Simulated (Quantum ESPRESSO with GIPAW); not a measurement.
**Solid-state NMR of MgF2 (Sellaite) by GIPAW**

Wanted: NMR shieldings for each site of MgF2 (Sellaite).

What was measured: 19F isotropic shift -197.3 ppm, in “NMR parameters in alkali, alkaline earth and rare earth fluorides from first principle calculations” (2011; arXiv:1105.1645). Shifts are on the scales named with the reference lines below.

Calculated with Quantum ESPRESSO with GIPAW 8.0dev (patched build); DFT, PBEsol, plane-wave PAW (pslibrary 1.0.0 recipes), scalar-relativistic, GIPAW; a patched development version of the program.

Report form: the programs' logs are mostly left out.

## (1) The starting structure

The structure is tetragonal, space group P4_2/mnm (No. 136). The conventional cell has a = 4.625 Å, b = 4.625 Å, c = 3.052 Å, α = 90.00°, β = 90.00°, γ = 90.00°. Nearest to Mg lie 6 F at 1.98 to 2.00 Å. Nearest to F lie 3 Mg at 1.98 to 2.00 Å. Farther neighbours and most contacts between anions are not listed.

The cell is an entry of the Crystallography Open Database.

A relaxation of the atoms beforehand (Quantum ESPRESSO with GIPAW) moved none by more than 0.003 Å.

## (2) Ground state

GIPAW is a response on top of the ground state, so the wavefunctions come first. Their errors pass straight into the induced current, hence the tight threshold. No empty states are asked for: the response is solved without them. The mesh has a spacing of 0.35 Å⁻¹ at most. The PAW files were made with ld1.x from the pslibrary 1.0.0 recipes, with GIPAW reconstruction switched on (the recipe of F slightly mended, as the packaged one fails to give a sound file).

scf.in

```
&control
  calculation = 'scf'
  prefix = 'x'
  outdir = './tmp/'
  pseudo_dir = './'
/
&system
  ibrav = 0
  nat = 6
  ntyp = 2
  ecutwfc = 65
  ecutrho = 390
  nbnd = 24
/
&electrons
  conv_thr = 1.0d-10
  mixing_beta = 0.7
  electron_maxstep = 100
/
ATOMIC_SPECIES
  Mg 24.305 Mg.pbesol-spnl-kjpaw_psl.1.0.0-gipaw.UPF
  F 18.998 F.pbesol-n-kjpaw_psl.1.0.0-gipaw.UPF
CELL_PARAMETERS angstrom
  4.62500000 0.00000000 0.00000000
  0.00000000 4.62500000 0.00000000
  0.00000000 0.00000000 3.05200000
ATOMIC_POSITIONS crystal
  Mg 0.50000000 0.50000000 0.50000000
  Mg 0.00000000 0.00000000 0.00000000
  F 0.80300000 0.19700000 0.50000000
  F 0.69700000 0.69700000 0.00000000
  F 0.19700000 0.80300000 0.50000000
  F 0.30300000 0.30300000 0.00000000
K_POINTS automatic
  4 4 6 0 0 0
```

Command:

```
> mpirun -np 4 pw.x -nk 4 -in scf.in > scf.out
```

It took 12 s on 4 MPI ranks of Arm Neoverse V1, shared host; peak memory 0.39 GiB.

It converged in 10 cycles to an estimated accuracy of 7e-11 Ry, on 24 irreducible k-points.

## (3) Shieldings

The job finds the current that a weak uniform field induces (applied as a long wave, q_gipaw) and the field that this current makes at each nucleus. On atoms with p or d valence electrons much of the paramagnetic part arises close to the nucleus, where the PAW partial waves rebuild the true states. pawproj makes the reconstruction use the PAW data sets' own projectors.

nmr.in

```
&inputgipaw
  job = 'nmr'
  prefix = 'x'
  tmp_dir = './tmp/'
  restart_mode = 'from_scratch'
  verbosity = 'low'
  q_gipaw = 0.01
  spline_ps = .true.
  conv_threshold = 1.0d-11
  use_nmr_macroscopic_shape = .false.
  pawproj(1) = .true.
  pawproj(2) = .true.
/
```

Command:

```
> mpirun -np 4 gipaw.x -in nmr.in > nmr.out
```

Wall time 4.1 min (4 MPI ranks); peak memory 0.28 GiB; 16 min of CPU time.

The f-sum rule is met to 0.0038 of 37.0 (0.01 %). Converged shieldings require that this miss be small, but a small miss does not prove them.

From the symmetric part of each tensor, with principal values σ11 ≤ σ22 ≤ σ33: σ_iso is their mean, the span is σ33 − σ11 and the skew 3(σ_iso − σ22)/span. (gipaw.x prints an anisotropy in another convention.)

```csv
site,atom no.,atoms in cell,σ_iso (ppm),span (ppm),skew
Mg,1,2,558.0,14.5,-0.24
F,3,4,348.3,37.9,0.13
```

The macroscopic shape term is switched off. For a spherical sample the valence susceptibility of this run would add about 9 ppm to every site, a rough estimate, since the susceptibility converges slowly and lacks part of the PAW terms. Differences within the crystal don't depend on it, but shieldings of different compounds can't be compared to better than a few ppm without it.

In this run the largest span is that of F (site symmetry m2m), with principal values 330.2, 346.7 and 368.0 ppm.

25Mg also has a quadrupolar coupling here. It is not given: on PAW files the efg job of this gipaw.x leaves out the augmentation charge of neighbouring atoms and can miss by tens of per cent.

## (4) NMR parameters by site

Spectra are read against a reference compound, and shifts rise as shieldings fall. A slope other than one corrects for the functional's tendency to overstate or understate differences of shielding.

Reference lines, from the same functional and files: 19F: δ = (91.3 − σ) / 1.246, zero at CFCl3, fitted to 13 measured values, from BaF2, BaLiF3, CdF2, InF3, K3YF6, KF, LiF, NaF and YF3 and others, with a scatter of 7.0 ppm r.m.s. (this compound left out) (CaF2 and ScF3 fall off this line, as semilocal functionals put their cations' empty d or f shells too low, and are left out), on σ without the shape term. Kinds of site that fitted badly were split off after the misses were seen, so the scatter is that of the points kept.

Covalently bonded atoms count as neighbours within 1.18 times the sum of their radii. Otherwise a cation's neighbours lie within 1.2 times its shortest bond (1.3 for large cations, each anion's radius taken off where they differ), and an anion's are the cations that count it.

```
site  atom no.  atoms in cell  surroundings     bonds (Å)  δ_iso (ppm)
  Mg         1              2          MgF6  1.98 to 2.00            -
   F         3              4  bound to Mg3  1.98 to 2.00       -206.3
```

Simulated spectrum, 19F MAS at 40 kHz, 9.4 T (376.7 MHz), lines broadened by 2 ppm; rigid lattice, with dipolar and J couplings left out: a single narrow line at -206.3 ppm.

## (5) Against experiment

```csv
quantity,site,measured,calculated,difference
19F isotropic shift (ppm),F,-197.3,-206.3,-9.0
```

## (6) Outcome

- 19F shift: -206.3 ppm
- 25Mg shielding without shape term: 558.0 ppm

In words: 19F has one site (bound to Mg3), with isotropic shift -206.3 ppm. Verdict on the shifts: 19F good, missed by 9.1 ppm at most, 1.3 times the scatter of its line. No sound run at another cutoff or mesh is at hand, so convergence rests on the f-sum rule and on experience with these files. This build of gipaw.x prints that it is not audited and that its numbers are no references by themselves. It also reports spline_ps as false although the input sets it; why was not traced.

[Logs are printed without paths, hosts, clocks, repeated set-up lines and the standing remarks that a program may print on its own settings, such as how far it seeks lower states.]

[Hosts, paths, dates, database ids (printed as entryN), source tags and the programs' standing remarks are cut or masked in the printed files.]

[Where no reference line passes its bar on scatter, no shift is given, so a measured shift of this compound may stand uncompared.]
